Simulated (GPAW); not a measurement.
```cif
data_caf2
_symmetry_space_group_name_H-M 'Fm-3m'
_symmetry_Int_Tables_number 225
_cell_length_a 5.4620
_cell_length_b 5.4620
_cell_length_c 5.4620
_cell_angle_alpha 90.000
_cell_angle_beta 90.000
_cell_angle_gamma 90.000
_cell_volume 162.95
loop_
_atom_site_label
_atom_site_type_symbol
_atom_site_symmetry_multiplicity
_atom_site_Wyckoff_symbol
_atom_site_fract_x
_atom_site_fract_y
_atom_site_fract_z
_atom_site_occupancy
Ca1 Ca 4 a 0.00000 0.00000 0.00000 1
F1 F 8 c 0.25000 0.25000 0.75000 1
_calc_subject 'Optical response of CaF2 (Fluorite)'
_calc_method 'DFT, LDA, plane-wave PAW (GPAW data sets), scalar-relativistic, RPA, optical limit'
_calc_program 'GPAW 26.7.0'
_calc_settings 'response mesh 10×10×10, line width 0.15 eV, local field cutoff 50 eV, cutoff 500 eV, RPA kernel'
_calc_cost '1 run, 5.3 s in all on 1 thread of Arm Neoverse V2, shared host (the runs of this entry)'
_calc_notes 'In this version of GPAW the matrix elements of the optical limit are incomplete, which can lower ε − 1 by up to a tenth where first-row anions or d states rule, and shift it by more in d metals. Excitons and phonon-assisted transitions are missing; LDA gaps are as a rule too small, which pulls the onset down and ε∞ up.'
_calc_electronic_dielectric_constant_eps_infinity_mean_over_x_y_and_z_by_symmetry_where_fewer_were_run_rpa '2.24'
_calc_main_peak_of_im_epsilon_first_axis '10.1 eV'
```

[Machine, clock and banner lines and Python warnings are left out of the logs.]

[Logs are printed without paths, hosts, clocks, repeated set-up lines and the standing remarks that a program may print on its own settings, such as how far it seeks lower states.]

[Hosts, paths, dates, database ids (printed as entryN), source tags and the programs' standing remarks are cut or masked in the printed files.]
